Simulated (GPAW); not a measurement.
**Angle-resolved view of the (100) face of bcc Li (8-atom slab)**

Aim: the bands that angle-resolved photoemission would see on the (100) face of bcc Li (8-atom slab), and the vacuum level.

Program: GPAW 26.7.0. Level of theory: DFT, PBEsol, PAW datasets of GPAW, plane waves, scalar-relativistic. Results are calculated unless marked as measured.

## (1) Starting point

The cell holds 8 atoms: 8 Li. Its edges and angles: a = 3.509 Å, b = 3.509 Å, c = 25.283 Å, α = 90.0°, β = 90.0°, γ = 90.0°. It derives from Li. How the cell was made: stoichiometric; both faces alike. Regions: L1, 1 atom (1 Li); L2, 1 atom (1 Li); L3, 1 atom (1 Li); mid, 2 atoms (2 Li); rest, 3 atoms (3 Li). Vacuum lies along c.

Structure file:

```cif
data_structure
_symmetry_space_group_name_H-M 'P 1'
_symmetry_Int_Tables_number 1
_cell_length_a 3.5093
_cell_length_b 3.5093
_cell_length_c 25.2826
_cell_angle_alpha 90.000
_cell_angle_beta 90.000
_cell_angle_gamma 90.000
_cell_volume 311.36
loop_
_atom_site_label
_atom_site_type_symbol
_atom_site_fract_x
_atom_site_fract_y
_atom_site_fract_z
_atom_site_occupancy
Li1 Li 0.00000 0.00000 0.74291 1
Li2 Li 0.50000 0.50000 0.67350 1
Li3 Li 0.00000 0.00000 0.60410 1
Li4 Li 0.50000 0.50000 0.53470 1
Li5 Li 0.00000 0.00000 0.46530 1
Li6 Li 0.50000 0.50000 0.39590 1
Li7 Li 0.00000 0.00000 0.32650 1
Li8 Li 0.50000 0.50000 0.25709 1
```

## (2) Relaxation

The cut or typed positions aren't at rest, and spectra shift with geometry, so the relaxation comes first. 2 atoms are held to stand for the bulk.

run.py

```python
import json
import numpy as np
from ase import Atoms
from ase.parallel import paropen
from gpaw import GPAW, PW, FermiDirac, Mixer, MixerDif, setup_paths
from ase.constraints import FixAtoms
from ase.optimize import BFGS

setup_paths.insert(0, '.')
atoms = Atoms(['Li', 'Li', 'Li', 'Li', 'Li', 'Li', 'Li', 'Li'],
              cell=[[3.5093, 0.0, 0.0], [0.0, 3.5093, 0.0], [0.0, 0.0, 25.28255]],
              scaled_positions=[[1.0, 1.0, 0.742906], [0.5, 0.5, 0.673504], [1.0, 1.0, 0.604102], [0.5, 0.5, 0.534701], [1.0, 1.0, 0.465299], [0.5, 0.5, 0.395898], [1.0, 1.0, 0.326496], [0.5, 0.5, 0.257094]],
              pbc=(True, True, True))
params = dict(mode=PW(500),
              xc='PBEsol',
              kpts={'size': (8, 8, 1), 'gamma': True},
              occupations=FermiDirac(0.05),
              nbands=-8,
              maxiter=200,
              txt='gs.txt',
              mixer=Mixer(0.05, 8, 80))
atoms.set_constraint(FixAtoms([3, 4]))
atoms.calc = calc = GPAW(**params)
opt = BFGS(atoms, trajectory='relax.traj', logfile='relax.log')
done = opt.run(fmax=0.03, steps=45)
atoms.get_potential_energy()
ef = calc.get_fermi_level()
nk, ns = len(calc.get_ibz_k_points()), calc.get_number_of_spins()
out = dict(free=atoms.get_potential_energy(force_consistent=True), ef=ef, nel=calc.get_number_of_electrons(), cell=atoms.cell[:], frac=atoms.get_scaled_positions(wrap=False),
           eig=[[calc.get_eigenvalues(k, s) for k in range(nk)] for s in range(ns)], forces=atoms.get_forces(apply_constraint=False), done=bool(done))
out['v'] = calc.get_electrostatic_potential().mean(axis=(0, 1))
with paropen('out.json', 'w') as f:
    json.dump(out, f, default=lambda a: a.tolist())
```

Started as:

```sh
$ gpaw-setup -f PBEsol Li > setup.log
$ OMP_NUM_THREADS=1 mpirun -n 4 gpaw python run.py > run.log
```

What it wrote:

```text
__  _  _
 | _ |_)|_||  |
 |__||  | ||/\| - 26.7.0

units:  Angstrom and eV
cores:  4
OpenMP: True

Versions:

Paths:

Git-hashes:

OMP_NUM_THREADS: 1

Environment variables:
  GPAW_CPUPY:          False
  GPAW_DEBUG:          False
  GPAW_MPI_BACKEND:    cgpaw
  GPAW_MPI_OPTIONS:    None
  GPAW_NO_C_EXTENSION: False
  GPAW_NO_GPU_MPI:     False
  GPAW_TRACE:          False
  GPAW_USE_GPUS:       False

Input parameters:
  mode=PW(ecut=500.0),
  kpts=MonkhorstPack(size=(8, 8, 1), gamma=True),
  maxiter=200,
  mixer=Pulay(name='pulay', nmaxold=8, beta=0.05, weight=80, sigma=0.015, g_ss=None),
  nbands=-8,
  occupations=Occupations(name='fermi-dirac', width=0.05, fixmagmom=False),
  xc=XC(name='PBEsol')

Diagonalizing LCAO Hamiltonian
Converting LCAO to pw mode
   .--------.
  /|        |
 * |        |
 | |        |
 | |        |
 | |        |
 | |        |
 | |        |
 | |        |
 | |        |
 Li|        |
 | |  Li    |
 | |        |
 | |        |
 Li|        |
 | |  Li    |
 | |        |
 | |        |
 | |        |
 Li|        |
 | |  Li    |
 | |        |
 | |        |
 Li|        |
 | |  Li    |
 | |        |
 | |        |
 | |        |
 | |        |
 | |        |
 | |        |
 | .--------.
 |/        /
 *--------*

Atoms  # Å, Bohr magnetons
|   | symbol |        x |        y |         z |    initial magnetic moments |
|---|--------|----------|----------|-----------|-----------------------------|
| 0 |     Li | 3.509300 | 3.509300 | 18.782558 | ( 0.0000,  0.0000,  0.0000) |
| 1 |     Li | 1.754650 | 1.754650 | 17.027899 | ( 0.0000,  0.0000,  0.0000) |
| 2 |     Li | 3.509300 | 3.509300 | 15.273239 | ( 0.0000,  0.0000,  0.0000) |
| 3 |     Li | 1.754650 | 1.754650 | 13.518605 | ( 0.0000,  0.0000,  0.0000) |
| 4 |     Li | 3.509300 | 3.509300 | 11.763945 | ( 0.0000,  0.0000,  0.0000) |
| 5 |     Li | 1.754650 | 1.754650 | 10.009311 | ( 0.0000,  0.0000,  0.0000) |
| 6 |     Li | 3.509300 | 3.509300 |  8.254651 | ( 0.0000,  0.0000,  0.0000) |
| 7 |     Li | 1.754650 | 1.754650 |  6.499992 | ( 0.0000,  0.0000,  0.0000) |

Unit cell  # Å
| periodic |        x |        y |         z |   lengths |    angles |
|----------|----------|----------|-----------|-----------|-----------|
|      yes | 3.509300 | 0.000000 |  0.000000 |  3.509300 | 90.000000 |
|      yes | 0.000000 | 3.509300 |  0.000000 |  3.509300 | 90.000000 |
|      yes | 0.000000 | 0.000000 | 25.282550 | 25.282550 | 90.000000 |

Number of symmetries: 8
Symmetry operations  # r_c * U_cc + t_c -> r_c
|   | kind |            matrix            |
|---|------|------------------------------|
| 0 |  E   |  1, 0, 0,  0, 1, 0,  0, 0, 1 |
| 1 |  σ   |  1, 0, 0,  0,-1, 0,  0, 0, 1 |
| 2 |  σ   |  0, 1, 0,  1, 0, 0,  0, 0, 1 |
| 3 |  C4  |  0, 1, 0, -1, 0, 0,  0, 0, 1 |
| 4 |  C4  |  0,-1, 0,  1, 0, 0,  0, 0, 1 |
| 5 |  σ   |  0,-1, 0, -1, 0, 0,  0, 0, 1 |
| 6 |  σ   | -1, 0, 0,  0, 1, 0,  0, 0, 1 |
| 7 |  C2  | -1, 0, 0,  0,-1, 0,  0, 0, 1 |

BZ-sampling:
  Number of BZ points: 64
  Number of IBZ points: 15

  Monkhorst-Pack size: [8, 8, 1]
  Monkhorst-Pack shift: [0.0625, 0.0625, 0.0]

K-points  # in reciprocal-cell coordinates
|     |                                coordinates |     weight |
|-----|--------------------------------------------|------------|
|   0 | (  0.00000000,   0.00000000,   0.00000000) | 0.01562500 |
|   1 | (  0.12500000,   0.00000000,   0.00000000) | 0.06250000 |
|   2 | (  0.12500000,   0.12500000,   0.00000000) | 0.06250000 |
|   3 | (  0.25000000,   0.00000000,   0.00000000) | 0.06250000 |
|   4 | (  0.25000000,   0.12500000,   0.00000000) | 0.12500000 |
|   5 | (  0.25000000,   0.25000000,   0.00000000) | 0.06250000 |
|   6 | (  0.37500000,   0.00000000,   0.00000000) | 0.06250000 |
|   7 | (  0.37500000,   0.12500000,   0.00000000) | 0.12500000 |
|   8 | (  0.37500000,   0.25000000,   0.00000000) | 0.12500000 |
|   9 | (  0.37500000,   0.37500000,   0.00000000) | 0.06250000 |
| ... |                                            |            |
|  14 | (  0.50000000,   0.50000000,   0.00000000) | 0.01562500 |

Plane wave coefficients: 7938
Cutoff: 500.0 eV

Spin-components: 1 (collinear spins)
Bands:           12
Projectors:      40
Spin-degeneracy: 2
Datatype:        complex128

  Storage: CPU
  Wave functions: 22_685_760 bytes (5_671_440 per core)
  Projectors: 41_590_560 bytes (10_397_640 per core)

Parallelization:
  kpt:    4
  domain: 1
  band:   1

Density:
  Valence electrons: 8.0
  Components: 1
  Grid points: [ 20  20 135]
  Charge: 0.0  # |e|

Potential:
  Grid points: [ 20  20 135]

species:
  Li:
    name:    Lithium
    Z:       3.0
    valence: 1
    core:    2
    charge:  0.0  # [|e|]
    compensation charges:
      type: gauss
      rc: 0.33  # [Å]
      lmax: 2
    cutoffs:
      filter: 1.91  # [Å]
      core: 2.55  # [Å]
    projectors
    | kind |    occ | energy [eV] | rcut [Å] |
    |------|--------|-------------|----------|
    |   2s |  1.000 |      -2.822 |    1.058 |
    |   2p |  0.000 |      -1.056 |    1.058 |
    |    s |        |      24.389 |    1.058 |
    |    p |        |      26.155 |    1.058 |
    |    d |        |       0.000 |    1.058 |

    Using partial waves for Li as LCAO basis

Reference energy: -1608.286985  # eV

eigensolver:
  PPCG
  Converge bands: occupied
  niter=2

density mixing:
  Pulay-Mixer
  Linear mixing parameters: 0.05
  Old densities: 8
  Fourier metric: weight=80, sigma=0.015

occupation numbers:
  Fermi-Dirac:
    width: 0.0500  # eV

poisson solver:
  ecut: 4000.0  # eV

xc functional:
  name: PBEsol with 2 nearest neighbor stencil

Initialization done in: 1.278 s

convergence criteria:
- Maximum [total energy] change in last 3 cyles: 0.0005 eV / valence electron
- Maximum integral of absolute [dens]ity change: 0.0001 electrons / valence electron
- Maximum integral of absolute [eigenst]ate change: 4e-08 eV^2 / valence electron
maximum number of iterations: 200

SCF iterations
|iter     |     time |      energy | eigst |  dens |
|---------|----------|-------------|-------|-------|
|iter:   1|       0s |  -15.552766 | -0.16 |       |
|iter:   2|       1s |  -15.171296 | -1.20 | -0.68 |
|iter:   3|       1s |  -15.102352 | -2.44 | -0.88 |
|iter:   4|       2s |  -14.984496 | -2.58 | -0.94 |
|iter:   5|       3s |  -15.001299 | -2.73 | -1.18 |
|iter:   6|       4s |  -14.974239 | -3.30 | -1.23 |
|iter:   7|       4s |  -14.981263 | -3.47 | -1.49 |
|iter:   8|       5s |  -14.980562 | -3.09 | -1.53 |
|iter:   9|       6s |  -14.980257c| -4.64 | -2.17 |
|iter:  10|       7s |  -14.980023c| -5.04 | -2.33 |
|iter:  11|       8s |  -14.980005c| -6.17 | -2.75 |
|iter:  12|       8s |  -14.979998c| -6.96 | -3.28 |
|iter:  13|       9s |  -14.980003c| -6.96 | -3.46 |
|iter:  14|      10s |  -14.980003c| -7.65c| -4.10c|

Converged in 14 steps
SCF loop duration: 10.704 s (0.765 s/step)
Energy contributions relative to reference atoms: (reference = -1608.286985)

Energy contributions:
  Kinetic:          11.841185
  Coulomb:         -10.871159
  Zero:              0.000246
  External:          0.000000
  Xc:              -15.937563
  Entropy:          -0.025425
  Spinorbit:         0.000000
  ----------------------------
  Free energy:     -14.992715
  Extrapolated:    -14.980003

dipole moment: (-8.075421, -8.075421, 0.000150)  # |e|*Ang

Fermi level: -1.111
Eigenvalues  # (at kpt = [0.000, 0.000, 0.000])
| band index |      eig [eV] | occ [0-2] |
|------------|---------------|-----------|
|          0 |        -4.514 |     2.000 |
|          1 |        -4.173 |     2.000 |
|          2 |        -3.619 |     2.000 |
|          3 |        -2.852 |     2.000 |
|          4 |        -1.940 |     2.000 |
|          5 |        -1.010 |     0.235 |
|          6 |        -0.058 |     0.000 |
|          7 |         1.053 |     0.000 |
|          8 |         1.622 |     0.000 |
|          9 |         2.825 |     0.000 |
|         10 |         2.836 |     0.000 |
|         11 |         4.303 |     0.000 |

No gap
No difference between direct/indirect transitions

Forces  # eV/Ang
|       x |       y |        z |
|---------|---------|----------|
| 0.00000 | 0.00000 | -0.00310 |  # Li   0
| 0.00000 | 0.00000 | -0.06987 |  # Li   1
| 0.00000 | 0.00000 |  0.02779 |  # Li   2
| 0.00000 | 0.00000 |  0.02168 |  # Li   3
| 0.00000 | 0.00000 | -0.02168 |  # Li   4
| 0.00000 | 0.00000 | -0.02779 |  # Li   5
| 0.00000 | 0.00000 |  0.06987 |  # Li   6
| 0.00000 | 0.00000 |  0.00310 |  # Li   7

Force computation time: 0.266  # s
   .--------.
  /|        |
 * |        |
 | |        |
 | |        |
 | |        |
 | |        |
 | |        |
 | |        |
 | |        |
 Li|        |
 | |  Li    |
 | |        |
 | |        |
 Li|        |
 | |  Li    |
 | |        |
 | |        |
 | |        |
 Li|        |
 | |  Li    |
 | |        |
 | |        |
 Li|        |
 | |  Li    |
 | |        |
 | |        |
 | |        |
 | |        |
 | |        |
 | |        |
 | .--------.
 |/        /
 *--------*

Atoms  # Å, Bohr magnetons
|   | symbol |        x |        y |         z |    initial magnetic moments |
|---|--------|----------|----------|-----------|-----------------------------|
| 0 |     Li | 3.509300 | 3.509300 | 18.782514 | ( 0.0000,  0.0000,  0.0000) |
| 1 |     Li | 1.754650 | 1.754650 | 17.026900 | ( 0.0000,  0.0000,  0.0000) |
| 2 |     Li | 3.509300 | 3.509300 | 15.273636 | ( 0.0000,  0.0000,  0.0000) |
| 3 |     Li | 1.754650 | 1.754650 | 13.518605 | ( 0.0000,  0.0000,  0.0000) |
| 4 |     Li | 3.509300 | 3.509300 | 11.763945 | ( 0.0000,  0.0000,  0.0000) |
| 5 |     Li | 1.754650 | 1.754650 | 10.008914 | ( 0.0000,  0.0000,  0.0000) |
| 6 |     Li | 3.509300 | 3.509300 |  8.255650 | ( 0.0000,  0.0000,  0.0000) |
| 7 |     Li | 1.754650 | 1.754650 |  6.500036 | ( 0.0000,  0.0000,  0.0000) |

Unit cell  # Å
| periodic |        x |        y |         z |   lengths |    angles |
|----------|----------|----------|-----------|-----------|-----------|
|      yes | 3.509300 | 0.000000 |  0.000000 |  3.509300 | 90.000000 |
|      yes | 0.000000 | 3.509300 |  0.000000 |  3.509300 | 90.000000 |
|      yes | 0.000000 | 0.000000 | 25.282550 | 25.282550 | 90.000000 |

Initialization done in: 0.351 s

convergence criteria:
- Maximum [total energy] change in last 3 cyles: 0.0005 eV / valence electron
- Maximum integral of absolute [dens]ity change: 0.0001 electrons / valence electron
- Maximum integral of absolute [eigenst]ate change: 4e-08 eV^2 / valence electron
maximum number of iterations: 200

SCF iterations
|iter     |     time |      energy | eigst |  dens |
|---------|----------|-------------|-------|-------|
|iter:   1|      11s |  -14.980465c| -5.53 |       |
|iter:   2|      12s |  -14.980158c| -6.01 | -2.29 |
|iter:   3|      13s |  -14.980163c| -7.38 | -2.99 |
|iter:   4|      13s |  -14.980165c| -6.78 | -3.13 |
|iter:   5|      14s |  -14.980165c| -7.67c| -4.06c|

Converged in 5 steps
SCF loop duration: 3.448 s (0.690 s/step)
Energy contributions relative to reference atoms: (reference = -1608.286985)

Energy contributions:
  Kinetic:          11.843584
  Coulomb:         -10.873142
  Zero:              0.000111
  External:          0.000000
  Xc:              -15.938007
  Entropy:          -0.025421
  Spinorbit:         0.000000
  ----------------------------
  Free energy:     -14.992875
  Extrapolated:    -14.980165

dipole moment: (-8.075496, -8.075496, -0.000143)  # |e|*Ang

Fermi level: -1.111
Eigenvalues  # (at kpt = [0.000, 0.000, 0.000])
| band index |      eig [eV] | occ [0-2] |
|------------|---------------|-----------|
|          0 |        -4.514 |     2.000 |
|          1 |        -4.174 |     2.000 |
|          2 |        -3.619 |     2.000 |
|          3 |        -2.852 |     2.000 |
|          4 |        -1.940 |     2.000 |
|          5 |        -1.010 |     0.236 |
|          6 |        -0.059 |     0.000 |
|          7 |         1.054 |     0.000 |
|          8 |         1.622 |     0.000 |
|          9 |         2.825 |     0.000 |
|         10 |         2.835 |     0.000 |
|         11 |         4.303 |     0.000 |

No gap
No difference between direct/indirect transitions

Forces  # eV/Ang
|       x |       y |        z |
|---------|---------|----------|
| 0.00000 | 0.00000 | -0.00354 |  # Li   0
| 0.00000 | 0.00000 | -0.06826 |  # Li   1
| 0.00000 | 0.00000 |  0.02654 |  # Li   2
| 0.00000 | 0.00000 |  0.02225 |  # Li   3
| 0.00000 | 0.00000 | -0.02227 |  # Li   4
| 0.00000 | 0.00000 | -0.02656 |  # Li   5
| 0.00000 | 0.00000 |  0.06825 |  # Li   6
| 0.00000 | 0.00000 |  0.00354 |  # Li   7

Force computation time: 0.266  # s
   .--------.
  /|        |
 * |        |
 | |        |
 | |        |
 | |        |
 | |        |
 | |        |
 | |        |
 | |        |
 Li|        |
 | |  Li    |
 | |        |
 | |        |
 Li|        |
 | |  Li    |
 | |        |
 | |        |
 | |        |
 Li|        |
 | |  Li    |
 | |        |
 | |        |
 Li|        |
 | |  Li    |
 | |        |
 | |        |
 | |        |
 | |        |
 | |        |
 | |        |
 | .--------.
 |/        /
 *--------*

Atoms  # Å, Bohr magnetons
|   | symbol |        x |        y |         z |    initial magnetic moments |
|---|--------|----------|----------|-----------|-----------------------------|
| 0 |     Li | 3.509300 | 3.509300 | 18.780549 | ( 0.0000,  0.0000,  0.0000) |
| 1 |     Li | 1.754650 | 1.754650 | 16.988981 | ( 0.0000,  0.0000,  0.0000) |
| 2 |     Li | 3.509300 | 3.509300 | 15.288383 | ( 0.0000,  0.0000,  0.0000) |
| 3 |     Li | 1.754650 | 1.754650 | 13.518605 | ( 0.0000,  0.0000,  0.0000) |
| 4 |     Li | 3.509300 | 3.509300 | 11.763945 | ( 0.0000,  0.0000,  0.0000) |
| 5 |     Li | 1.754650 | 1.754650 |  9.994155 | ( 0.0000,  0.0000,  0.0000) |
| 6 |     Li | 3.509300 | 3.509300 |  8.293564 | ( 0.0000,  0.0000,  0.0000) |
| 7 |     Li | 1.754650 | 1.754650 |  6.502001 | ( 0.0000,  0.0000,  0.0000) |

Unit cell  # Å
| periodic |        x |        y |         z |   lengths |    angles |
|----------|----------|----------|-----------|-----------|-----------|
|      yes | 3.509300 | 0.000000 |  0.000000 |  3.509300 | 90.000000 |
|      yes | 0.000000 | 3.509300 |  0.000000 |  3.509300 | 90.000000 |
|      yes | 0.000000 | 0.000000 | 25.282550 | 25.282550 | 90.000000 |

Initialization done in: 0.358 s

convergence criteria:
- Maximum [total energy] change in last 3 cyles: 0.0005 eV / valence electron
- Maximum integral of absolute [dens]ity change: 0.0001 electrons / valence electron
- Maximum integral of absolute [eigenst]ate change: 4e-08 eV^2 / valence electron
maximum number of iterations: 200

SCF iterations
|iter     |     time |      energy | eigst |  dens |
|---------|----------|-------------|-------|-------|
|iter:   1|      15s |  -15.307080 | -2.33 |       |
|iter:   2|      16s |  -14.999134 | -2.71 | -0.73 |
|iter:   3|      17s |  -14.990133 | -4.23 | -1.44 |
|iter:   4|      17s |  -14.983695 | -3.82 | -1.58 |
|iter:   5|      18s |  -14.983559 | -4.99 | -2.28 |
|iter:   6|      19s |  -14.983549c| -6.06 | -2.43 |
|iter:   7|      20s |  -14.983442c| -5.67 | -2.49 |
|iter:   8|      21s |  -14.983435c| -6.38 | -2.85 |
|iter:   9|      21s |  -14.983446c| -6.33 | -2.83 |
|iter:  10|      22s |  -14.983443c| -8.05c| -3.78 |
|iter:  11|      23s |  -14.983445c| -8.13c| -3.86 |
|iter:  12|      23s |  -14.983446c| -8.21c| -4.32c|

Converged in 12 steps
SCF loop duration: 8.860 s (0.738 s/step)
Energy contributions relative to reference atoms: (reference = -1608.286985)

Energy contributions:
  Kinetic:          11.845944
  Coulomb:         -10.870791
  Zero:              0.000110
  External:          0.000000
  Xc:              -15.945995
  Entropy:          -0.025428
  Spinorbit:         0.000000
  ----------------------------
  Free energy:     -14.996160
  Extrapolated:    -14.983446

dipole moment: (-8.075411, -8.075411, 0.000176)  # |e|*Ang

Fermi level: -1.106
Eigenvalues  # (at kpt = [0.000, 0.000, 0.000])
| band index |      eig [eV] | occ [0-2] |
|------------|---------------|-----------|
|          0 |        -4.512 |     2.000 |
|          1 |        -4.176 |     2.000 |
|          2 |        -3.610 |     2.000 |
|          3 |        -2.849 |     2.000 |
|          4 |        -1.930 |     2.000 |
|          5 |        -1.011 |     0.260 |
|          6 |        -0.078 |     0.000 |
|          7 |         1.070 |     0.000 |
|          8 |         1.615 |     0.000 |
|          9 |         2.826 |     0.000 |
|         10 |         2.838 |     0.000 |
|         11 |         4.602 |     0.000 |

No gap
No difference between direct/indirect transitions

Forces  # eV/Ang
|        x |       y |        z |
|----------|---------|----------|
|  0.00000 | 0.00000 | -0.02873 |  # Li   0
|  0.00000 | 0.00000 | -0.01182 |  # Li   1
|  0.00000 | 0.00000 | -0.01478 |  # Li   2
| -0.00000 | 0.00000 |  0.03328 |  # Li   3
|  0.00000 | 0.00000 | -0.03326 |  # Li   4
|  0.00000 | 0.00000 |  0.01481 |  # Li   5
| -0.00000 | 0.00000 |  0.01177 |  # Li   6
|  0.00000 | 0.00000 |  0.02867 |  # Li   7

Force computation time: 0.264  # s
```

Elapsed: 28 s, on 4 MPI ranks of Arm Neoverse V1, shared host.

The steps of the relaxation:

```
step  energy less that of the first step (eV)  largest force (eV/Å)
   1                                   0.0000                0.0699
   2                                  -0.0002                0.0683
   3                                  -0.0034                0.0287
```

The atoms that moved most (Å):

```
atom     dx     dy      dz  length
 Li2  0.000  0.000  -0.039   0.039
 Li7  0.000  0.000   0.039   0.039
 Li6  0.000  0.000  -0.015   0.015
 Li3  0.000  0.000   0.015   0.015
```

Final coordinates:

```xyz
8
Lattice="3.5093 0.0000 0.0000 0.0000 3.5093 0.0000 0.0000 0.0000 25.2826" Properties=species:S:1:pos:R:3
Li    3.5093    3.5093   18.7805
Li    1.7547    1.7547   16.9890
Li    3.5093    3.5093   15.2884
Li    1.7547    1.7547   13.5186
Li    3.5093    3.5093   11.7639
Li    1.7547    1.7547    9.9942
Li    3.5093    3.5093    8.2936
Li    1.7547    1.7547    6.5020
```

Numbers from this step:

| Property | Result |
| --- | --- |
| free energy | -15.00 eV |
| Fermi energy | -1.106 eV |
| work function, upper face | 2.992 eV |
| work function, lower face | 2.992 eV |

The relaxation ends 0.4 meV an atom lower, with a reported largest force of 0.029 eV/Å.

(Continued in part 2 of 3.)

[Logs are printed without paths, hosts, clocks, repeated set-up lines and the standing remarks that a program may print on its own settings, such as how far it seeks lower states.]

[Hosts, paths, dates, database ids (printed as entryN), source tags and the programs' standing remarks are cut or masked in the printed files.]

[Maps of the electrostatic potential energy from the unnamed code leave out the sawtooth potential of an applied field or a dipole correction, so their vacuum need not be flat; work functions include it.]
